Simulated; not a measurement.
**Generalised stacking fault on (110) of BePd (80 atoms): cost and accuracy of settings**

One fixed geometry of generalised stacking fault on (110) of BePd (80 atoms) is solved on a ladder of settings. A setting counts as converged where the r.m.s. difference of forces stays under 1 % of the r.m.s. force.

Main program and level: unnamed code; Kohn-Sham DFT, PBE, PAW (set soft_2), plane waves.

### Step 1. The starting structure

The cell holds 80 atoms: 40 Be and 40 Pd. Its edges and angles: a = 5.626 Å, b = 7.956 Å, c = 19.958 Å, α = 90.0°, β = 85.3°, γ = 90.0°. It derives from BePd (CsCl-type). CsCl-type BePd (a = 2.813 Å), cell with z along [110], 2 x 2 x 5 periods; the third cell vector is tilted by 0.583 of [001] and lengthened by 0 Å, so the cell holds one fault; displaced by a Gaussian of 0.01 Å.

Limits known from the start: The cell is under 6 Å thick along one periodic direction, so every atom has periodic images of itself close by, which move with it. The host structure and its lattice constant were typed by rule, without a check against the phase diagram.

### Step 2. Plane-wave single point

This run is the reference for what follows, at a cutoff of 420 eV.

input.yaml reads:

```yaml
crystal:
  lattice:
    - [5.626, 0.0, 0.0]
    - [0.0, 7.95637, 0.0]
    - [1.64094, 0.0, 19.89091]
  atoms:
    - { symbol: Be, position: [0.71057, 0.00027, 0.99902] }
    - { symbol: Pd, position: [0.22135, 0.99952, 0.09869] }
    - { symbol: Be, position: [0.20712, 0.99772, 0.00056] }
    - { symbol: Pd, position: [0.72028, 0.99882, 0.0999] }
    - { symbol: Be, position: [0.70574, 0.50274, 0.99906] }
    - { symbol: Pd, position: [0.22023, 0.5016, 0.099] }
    - { symbol: Be, position: [0.20995, 0.4996, 0.99955] }
    - { symbol: Pd, position: [0.72085, 0.50184, 0.09976] }
    - { symbol: Be, position: [0.96672, 0.24887, 0.09917] }
    - { symbol: Pd, position: [0.18996, 0.24839, 0.19966] }
    - { symbol: Be, position: [0.46885, 0.24766, 0.10009] }
    - { symbol: Pd, position: [0.69118, 0.25202, 0.19958] }
    - { symbol: Be, position: [0.9424, 0.99955, 0.19892] }
    - { symbol: Pd, position: [0.16124, 0.00195, 0.29996] }
    - { symbol: Be, position: [0.43963, 0.99874, 0.19967] }
    - { symbol: Pd, position: [0.66228, 0.99863, 0.29885] }
    - { symbol: Be, position: [0.97119, 0.75026, 0.09987] }
    - { symbol: Pd, position: [0.19243, 0.74929, 0.19993] }
    - { symbol: Be, position: [0.47057, 0.74924, 0.0994] }
    - { symbol: Pd, position: [0.69171, 0.74921, 0.19987] }
    - { symbol: Be, position: [0.94273, 0.49986, 0.19955] }
    - { symbol: Pd, position: [0.16005, 0.50009, 0.29973] }
    - { symbol: Be, position: [0.4429, 0.4995, 0.19923] }
    - { symbol: Pd, position: [0.66035, 0.49756, 0.2991] }
    - { symbol: Be, position: [0.91284, 0.2509, 0.29945] }
    - { symbol: Pd, position: [0.13374, 0.25171, 0.39936] }
    - { symbol: Be, position: [0.41236, 0.24974, 0.30036] }
    - { symbol: Pd, position: [0.63535, 0.25026, 0.3997] }
    - { symbol: Be, position: [0.88398, 0.99953, 0.39973] }
    - { symbol: Pd, position: [0.10491, 0.99969, 0.49944] }
    - { symbol: Be, position: [0.38472, 0.9998, 0.40005] }
    - { symbol: Pd, position: [0.60241, 0.99948, 0.49976] }
    - { symbol: Be, position: [0.91122, 0.74866, 0.29972] }
    - { symbol: Pd, position: [0.13646, 0.75219, 0.39898] }
    - { symbol: Be, position: [0.41629, 0.75156, 0.29976] }
    - { symbol: Pd, position: [0.63585, 0.74824, 0.39979] }
    - { symbol: Be, position: [0.88311, 0.50156, 0.39921] }
    - { symbol: Pd, position: [0.10311, 0.49955, 0.49931] }
    - { symbol: Be, position: [0.386, 0.49991, 0.3998] }
    - { symbol: Pd, position: [0.60301, 0.50109, 0.49894] }
    - { symbol: Be, position: [0.85519, 0.24976, 0.49933] }
    - { symbol: Pd, position: [0.07462, 0.24995, 0.59953] }
    - { symbol: Be, position: [0.35039, 0.24911, 0.50015] }
    - { symbol: Pd, position: [0.57484, 0.25142, 0.59941] }
    - { symbol: Be, position: [0.82563, 0.00021, 0.59872] }
    - { symbol: Pd, position: [0.04601, 0.99969, 0.69931] }
    - { symbol: Be, position: [0.3248, 0.00073, 0.59911] }
    - { symbol: Pd, position: [0.54577, 0.00035, 0.70007] }
    - { symbol: Be, position: [0.85498, 0.75073, 0.49963] }
    - { symbol: Pd, position: [0.07541, 0.7509, 0.59949] }
    - { symbol: Be, position: [0.35483, 0.74847, 0.50024] }
    - { symbol: Pd, position: [0.57382, 0.75183, 0.59888] }
    - { symbol: Be, position: [0.8235, 0.49939, 0.59911] }
    - { symbol: Pd, position: [0.04648, 0.49957, 0.69905] }
    - { symbol: Be, position: [0.32377, 0.50152, 0.59953] }
    - { symbol: Pd, position: [0.54782, 0.50098, 0.69956] }
    - { symbol: Be, position: [0.79699, 0.25053, 0.70023] }
    - { symbol: Pd, position: [0.01698, 0.25085, 0.7988] }
    - { symbol: Be, position: [0.29587, 0.25239, 0.69968] }
    - { symbol: Pd, position: [0.51818, 0.24951, 0.80003] }
    - { symbol: Be, position: [0.76584, 0.00168, 0.79928] }
    - { symbol: Pd, position: [0.98873, 0.00013, 0.89897] }
    - { symbol: Be, position: [0.26425, 0.99838, 0.79997] }
    - { symbol: Pd, position: [0.48351, 0.99848, 0.89981] }
    - { symbol: Be, position: [0.79732, 0.7493, 0.6999] }
    - { symbol: Pd, position: [0.01707, 0.75012, 0.79935] }
    - { symbol: Be, position: [0.29681, 0.74919, 0.69851] }
    - { symbol: Pd, position: [0.51648, 0.7481, 0.79856] }
    - { symbol: Be, position: [0.76891, 0.49942, 0.79875] }
    - { symbol: Pd, position: [0.98934, 0.49958, 0.89919] }
    - { symbol: Be, position: [0.26405, 0.49778, 0.79971] }
    - { symbol: Pd, position: [0.48611, 0.50029, 0.89926] }
    - { symbol: Be, position: [0.73573, 0.24973, 0.89988] }
    - { symbol: Pd, position: [0.95723, 0.2494, 0.99905] }
    - { symbol: Be, position: [0.23808, 0.24971, 0.89931] }
    - { symbol: Pd, position: [0.45947, 0.24969, 0.99952] }
    - { symbol: Be, position: [0.73842, 0.75024, 0.89841] }
    - { symbol: Pd, position: [0.95924, 0.75022, 0.0001] }
    - { symbol: Be, position: [0.24115, 0.75146, 0.89852] }
    - { symbol: Pd, position: [0.45729, 0.74853, 0.99856] }
kpoints:
  mp_grid: { grid: [4, 3, 1] }
hamiltonian:
  xc: pbe
scf:
  occupations: { method: fermi_dirac, width: 0.1 }
output:
  forces: true
  stress: true
  populations: true
  dos:
    method: { smearing: { sigma: 0.1 } }
    de: 0.1
    projected: { site_lists: { Be: [Be], Pd: [Pd] } }
  eigenvalues: true
  write_density: true
  write_potential: true
  volumetric_format: npy
```

Launch:

```sh
> dft run input.yaml --threads 4 --pin off --max-ram 8192MiB --backend cpu --events-out ev --progress --plain --runs-dir out
```

Numbers of over 12 decimals in the logs are rounded to 6 here.

Output:

```text
Engine: dft, aarch64-unknown-linux-gnu
Pseudopotentials: kind: paw
Pseudopotential: Be, paw, valence charge 2, recommended cutoff 420 eV (normal), Be.paw
Pseudopotential: Pd, paw, valence charge 18, recommended cutoff 420 eV (normal), Pd.paw
Functional definition: PBE
  parameter kappa = 0.804
  parameter beta = 0.066725
  exchange = pbe_x(kappa = kappa, mu = beta*pi^2/3)
  correlation = pbe_c(beta = beta)
Crystal: 80 atoms, lattice volume = 890.368 Å³
Basis set: ecut = 420 eV, 17393 PW (Γ), exchange–correlation on 80×108×270 points (8 copies of the dense FFT grid, shifted against one another)
Bands: 480, of which v1, the nominal top of the filled ones, is band 400 counted from 1 (399 counted from 0)
Symmetry: 1 space group operations
Space group: P1 (ITA 1), of the structure as read, at distance tolerance 9.6e-5 Å
k-points: 7 of 12 (time reversal used)
Non-local potential: Be, projectors of the file, l = 0: 2, l = 1: 2, l = 2: 1
Non-local potential: Pd, projectors of the file, l = 0: 2, l = 1: 2, l = 2: 2, l = 3: 1
PAW form: soft (Blöchl's): semilocal exchange-correlation on the pseudo side does not see the compensation charge
PAW one-centre angular grid: Be, 110 points (default); XC on 64 Gauss nodes
PAW one-centre angular grid: Pd, 590 points (default); XC on 64 Gauss nodes
Initial density: superposition of atomic densities (neutral atoms: chi_scale 0, normalization atom), corrected by the library's trained network
Initial wavefunctions: pseudopotential atomic-orbital guess
Functional: x = pbe(κ = 0.804, μ = 0.219515), c = pbe(β = 0.066725)
SCF iter   1: F=—  HF=-282666.808139 eV  |F-HF|=—  |Δ(HF+E_count)|=         —  Δρ=3.62e-3  dr2=7.03e-1  ethr=1.77e-3  ⟨swp⟩=5.0  Hψ=12190  notcnv=0  defer=160
preconditioner: auto → Kerker (q_TF=auto, 2.680 Å⁻¹)  [metal: Δε(μ)=0.010 eV  Ē_g=8.056 eV  σ=0.100 eV  W_gap=0.03  n_scr=298 (ndim 8)  ℏωp=27.3 eV  f_vac=0.000  D(μ)=31.23/eV (n_scr^D=240)]
SCF iter   2: F=—  HF=-282666.797828 eV  |F-HF|=—  |Δ(HF+E_count)|=   1.03e-2  Δρ=1.79e-3  dr2=2.93e-1  ethr=8.78e-5  ⟨swp⟩=1.0  Hψ=3864  notcnv=0  defer=199
SCF iter   3: F=—  HF=-282666.791541 eV  |F-HF|=—  |Δ(HF+E_count)|=   6.29e-3  Δρ=3.82e-4  dr2=3.25e-2  ethr=3.66e-5  ⟨swp⟩=1.0  Hψ=3064  notcnv=0  defer=199
SCF iter   4: F=—  HF=-282666.790877 eV  |F-HF|=—  |Δ(HF+E_count)|=   6.64e-4  Δρ=1.66e-4  dr2=2.05e-3  ethr=4.07e-6  ⟨swp⟩=1.0  Hψ=3064  notcnv=0  defer=199
SCF iter   5: F=—  HF=-282666.790786 eV  |F-HF|=—  |Δ(HF+E_count)|=   9.08e-5  Δρ=4.74e-5  dr2=2.07e-4  ethr=2.56e-7  ⟨swp⟩=1.0  Hψ=3064  notcnv=0  defer=199
SCF iter   6: F=—  HF=-282666.790800 eV  |F-HF|=—  |Δ(HF+E_count)|=   1.43e-5  Δρ=1.76e-5  dr2=6.54e-6  ethr=2.59e-8  ⟨swp⟩=1.0  Hψ=3064  notcnv=0  defer=199
SCF iter   7: F=—  HF=-282666.791211 eV  |F-HF|=—  |Δ(HF+E_count)|=   4.11e-4  Δρ=5.61e-6  dr2=3.31e-7  ethr=8.17e-10  ⟨swp⟩=2.1  Hψ=4768  notcnv=0  defer=199
SCF iter   8: F=-282666.791211 eV  HF=-282666.791211 eV  |F-HF|=1.86e-8  |Δ(HF+E_count)|=   4.88e-8  Δρ=1.19e-6  dr2=2.44e-8  ethr=1.25e-11  ⟨swp⟩=14.0  Hψ=23307  notcnv=0
SCF 1 converged in 8 iterations: F = -282666.791211 eV  dr2 = 2.44e-8
  greatest PAW one-centre occupation: 0.999 electrons in one spin orbital (limit 2), on the Pd atom at site 1 (counted from 0), in its partial waves of l = 0
SCF converged after 8 iterations
Free energy (F): -282666.791211 eV
Harris-Foulkes:  -282666.791211 eV  (|F-HF|=1.86e-8)
Internal energy: -282665.792168 eV  (E = F + TS)
E sigma→0 (E₀):  -282666.291689 eV
Entropy (-TS):   -0.999043 eV (-12.488 meV/atom)
Fermi energy:    16.872271 eV
--- Per-component energies (eV) ---
  E_band       = -7607.496618
  E_kinetic    = 21389.179961
  E_local      = -88166.163006  (includes V_loc(G=0)·N_el)
  E_nonlocal   = 8801.200576
  E_hartree    = 36469.572348
  E_xc         = -7580.228118
  E_vxc        = -9356.965242  (∫ρ·V_xc dr)
  E_paw        = -152372.802617  (= ΣΔE_a)
  E_vpaw       = -13213.911560  (= ΣTr[D̂ρ^β])
  E_aug_tail   = 0.009157  (compensation charges beyond the density's cutoff)
  E_ewald      = -101206.560469
  E_smearing   = -0.999043  (= −TS)
  E_closure    = 0.000000  (closes the sum)
  Σ components = -282666.791211   (vs F -282666.791211, Δ=0.00e0)
--- Forces (eV/Å), atoms counted from 1 ---
  atom   1  Be    -0.35148425    -0.03550192    -2.24095389
  atom   2  Pd     0.35895504    -0.00203887     1.80930304
  atom   3  Be    -0.39848305     0.09631510    -2.85267724
  atom   4  Pd     0.27756707     0.02819153     1.21092150
  atom   5  Be    -0.27745552    -0.11735430    -2.22760029
  atom   6  Pd     0.36325798    -0.14934306     1.54506589
  atom   7  Be    -0.37371093    -0.05268103    -2.53780781
  atom   8  Pd     0.28757372    -0.13849214     1.13787892
  atom   9  Be     0.37254484     0.05090460     2.41671260
  atom  10  Pd     0.05066253     0.12109874     0.02188603
  atom  11  Be     0.34677733     0.10064132     2.28134368
  atom  12  Pd    -0.06503891    -0.20176626     0.05356535
  atom  13  Be     0.04242575    -0.00230777     0.06133738
  atom  14  Pd     0.03882282    -0.11167479    -0.02442161
[...]
atom  79  Be    -0.18714699    -0.08103964     0.02487884
  atom  80  Pd    -0.16553593     0.08500501    -1.11858012
  max |Σ_I F_I| component: 3.77e-5 eV/Å
--- Stress (GPa, compression-positive) ---
        3.815575       0.003836       0.894088
        0.003836       2.821544       0.029683
        0.894088       0.029683       8.806418
  P = ⅓ Tr σ = 5.1478 GPa (51.478 kbar)
--- Band table (eV; the first three rows and the last of 7) ---
  k-point 0: bands = ["-68.5398", "-68.5355", "-68.5284", "-68.5273", [... 464 levels ...], "23.0862", "23.0998", "23.1078", "23.2677", "23.2835", "23.5802", "23.5873", "23.6117", "23.6428", "23.6951", "23.7092", "23.7405"]
[...]
--- Löwdin populations: 80 sites ---
  site symbol       q [e]
     0     Be      1.4038
     1     Pd     17.6239
     2     Be      1.4051
[...]
79     Pd     17.6209
  spilling = 0.049883 (of n_electrons = 800.000000)
```

The job ended after 3.6 min (4 threads of Arm Neoverse V2, shared host; peak memory 4.8 GiB).

The program notes that it cut back its work space to fit the memory limit.

The run gave:

| Property | Result |
| --- | --- |
| free energy | -282666.7912 eV |
| free energy per atom | -3533.3349 eV/atom |
| SCF cycles | 8 |
| pressure | 5.148 GPa |
| r.m.s. force component | 0.5205 eV/Å |
| longest force | 2.882 eV/Å |
| Fermi energy | 16.87 eV |
| levels partly filled by over 2 per cent | 82 |
| spilling of the projection | 0.04988 |

The r.m.s. force component of 0.52 eV/Å and the pressure of 5.1 GPa set the scale for the differences below.

### Step 3. Γ point alone

Γ alone is the cheapest sampling; it is sound only if the cell is large enough.

input.yaml, the sections that differ from step 2:

```yaml
kpoints:
  mp_grid: { grid: [1, 1, 1] }
output:
  forces: true
  stress: true
  populations: intrinsic
  dos:
    method: { smearing: { sigma: 0.08 } }
    de: 0.1
    projected: { site_lists: { Be: [Be], Pd: [Pd] } }
  eigenvalues: true
# crystal, hamiltonian, scf: as in step 2
```

Output:

```text
[...]
Crystal: 80 atoms, lattice volume = 890.368 Å³
Basis set: ecut = 420 eV, 17393 PW (Γ), exchange–correlation on 80×108×270 points (8 copies of the dense FFT grid, shifted against one another)
Bands: 480, of which v1, the nominal top of the filled ones, is band 400 counted from 1 (399 counted from 0)
Symmetry: 1 space group operations
[...]
k-points: 1
[...]
SCF iter   1: F=—  HF=-282645.794532 eV  |F-HF|=—  |Δ(HF+E_count)|=         —  Δρ=1.72e-2  dr2=2.61e0  ethr=1.77e-3  ⟨swp⟩=5.0  Hψ=1712  notcnv=0  defer=17
[...]
SCF iter   9: F=-282645.139401 eV  HF=-282645.139401 eV  |F-HF|=4.63e-8  |Δ(HF+E_count)|=   5.69e-8  Δρ=1.53e-6  dr2=5.69e-8  ethr=1.25e-11  ⟨swp⟩=9.0  Hψ=2085  notcnv=0
SCF 1 converged in 9 iterations: F = -282645.139401 eV  dr2 = 5.69e-8
[...]
SCF converged after 9 iterations
Free energy (F): -282645.139401 eV
[...]
Internal energy: -282643.760088 eV  (E = F + TS)
E sigma→0 (E₀):  -282644.449744 eV
Entropy (-TS):   -1.379314 eV (-17.241 meV/atom)
Fermi energy:    16.613172 eV
[...]
--- Forces (eV/Å), atoms counted from 1 ---
  atom   1  Be    -0.28979092    -0.02990052    -2.09487483
  atom   2  Pd    -0.01960904     0.01639204     0.96401594
  atom   3  Be    -0.32620147     0.09186237    -2.72936734
  atom   4  Pd    -0.06745680     0.01251312     0.49015563
  atom   5  Be    -0.20629612    -0.14255606    -2.08617172
  atom   6  Pd    -0.00279584    -0.18844201     0.71027283
  atom   7  Be    -0.30502111    -0.04915426    -2.39505957
  atom   8  Pd    -0.07214140    -0.16180440     0.41258682
  atom   9  Be     0.30733812     0.06062311     2.27350228
  atom  10  Pd     0.06302644    -0.00105324    -0.15327373
  atom  11  Be     0.28041875     0.10927235     2.13106817
  atom  12  Pd    -0.04684977    -0.08689228    -0.14376712
  atom  13  Be     0.04067064     0.00472892     0.36675156
  atom  14  Pd     0.06546726    -0.02267461     0.11166727
[...]
atom  79  Be    -0.18684651    -0.07463558    -0.24992697
  atom  80  Pd     0.20456350     0.06033897    -0.44132418
  max |Σ_I F_I| component: 3.28e-5 eV/Å
--- Stress (GPa, compression-positive) ---
       15.804977       0.005016       0.518762
        0.005016       0.822402       0.038596
        0.518762       0.038596       7.883431
  P = ⅓ Tr σ = 8.1703 GPa (81.703 kbar)
--- Band table (eV) ---
[...]
--- intrinsic populations: 80 sites ---
  site symbol       q [e]
     0     Be      1.3137
     1     Pd     18.9574
     2     Be      1.2376
[...]
79     Pd     18.8995
  spilling = 0.000000 (of n_electrons = 800.000000)
```

The job ended after 15 s (4 threads; peak memory 1.4 GiB; 57 s of CPU time).

Forces differ from the reference by 177 meV/Å r.m.s., 34 % of their size, far over a tolerance of 1 %; the energy by +271 meV/atom and the pressure by +3.0 GPa. The setting is coarser than the default on purpose.

### Step 4. Cutoff 600 eV

The basis is enlarged, to see how much basis error the reference still holds. It goes from 420 to 600 eV.

input.yaml, the sections that differ from step 3:

```yaml
kpoints:
  mp_grid: { grid: [4, 3, 1] }
output:
  forces: true
  stress: true
  populations: intrinsic
  dos:
    method: { smearing: { sigma: 0.1 } }
    de: 0.1
    projected: { site_lists: { Be: [Be], Pd: [Pd] } }
  eigenvalues: true
basis:
  ecutwfc: "600 eV"
# crystal, hamiltonian, scf: as in step 3
```

Output:

```text
[...]
Crystal: 80 atoms, lattice volume = 890.368 Å³
Basis set: ecut = 600 eV, 29759 PW (Γ), exchange–correlation on 90×128×320 points (8 copies of the dense FFT grid, shifted against one another)
Bands: 480, of which v1, the nominal top of the filled ones, is band 400 counted from 1 (399 counted from 0)
Symmetry: 1 space group operations
[...]
k-points: 7 of 12 (time reversal used)
[...]
SCF iter   1: F=—  HF=-282666.919737 eV  |F-HF|=—  |Δ(HF+E_count)|=         —  Δρ=3.80e-3  dr2=7.11e-1  ethr=1.77e-3  ⟨swp⟩=5.1  Hψ=12436  notcnv=0  defer=121
[...]
SCF iter   7: F=—  HF=-282666.906729 eV  |F-HF|=—  |Δ(HF+E_count)|=   7.32e-4  Δρ=5.04e-6  dr2=3.16e-7  ethr=3.77e-10  ⟨swp⟩=2.0  Hψ=5601  notcnv=0  defer=161
SCF iter   8: F=-282666.906729 eV  HF=-282666.906729 eV  |F-HF|=1.82e-8  |Δ(HF+E_count)|=   5.08e-8  Δρ=1.06e-6  dr2=2.30e-8  ethr=1.25e-11  ⟨swp⟩=10.1  Hψ=14752  notcnv=0
SCF 1 converged in 8 iterations: F = -282666.906729 eV  dr2 = 2.30e-8
[...]
SCF converged after 8 iterations
Free energy (F): -282666.906729 eV
[...]
Internal energy: -282665.907549 eV  (E = F + TS)
E sigma→0 (E₀):  -282666.407139 eV
Entropy (-TS):   -0.999181 eV (-12.490 meV/atom)
Fermi energy:    16.870987 eV
[...]
Σ components = -282666.906729   (vs F -282666.906729, Δ=0.00e0)
--- Forces (eV/Å), atoms counted from 1 ---
  atom   1  Be    -0.35140726    -0.03547421    -2.24030202
  atom   2  Pd     0.35880857    -0.00200121     1.80952540
  atom   3  Be    -0.39840651     0.09625547    -2.85198062
  atom   4  Pd     0.27735508     0.02813522     1.21122203
[...]
atom  80  Pd    -0.16549794     0.08494592    -1.11900753
  max |Σ_I F_I| component: 1.84e-5 eV/Å
--- Stress (GPa, compression-positive) ---
        3.798190       0.003824       0.893859
        0.003824       2.803608       0.029641
        0.893859       0.029641       8.787637
  P = ⅓ Tr σ = 5.1298 GPa (51.298 kbar)
--- Band table (eV; the first three rows and the last of 7) ---
[...]
--- intrinsic populations: 80 sites ---
  site symbol       q [e]
     0     Be      1.1085
     1     Pd     18.9485
     2     Be      1.0969
[...]
79     Pd     18.9316
  spilling = 0.000414 (of n_electrons = 800.000000)
```

Wall time 5.6 min (4 threads); peak memory 5.6 GiB; 22 min of CPU time.

Forces differ from the reference by 0.16 meV/Å r.m.s., 0.030 % of their size, well within a tolerance of 1 %; the energy by -1.4 meV/atom. It took 5.6 min and 8 cycles; the reference's time can't be set against it, since the two runs asked for unlike analyses.

(Continued in part 2 of 2.)

[Logs are printed without paths, hosts, clocks, repeated set-up lines and the standing remarks that a program may print on its own settings, such as how far it seeks lower states.]

[Hosts, paths, dates, database ids (printed as entryN), source tags and the programs' standing remarks are cut or masked in the printed files.]
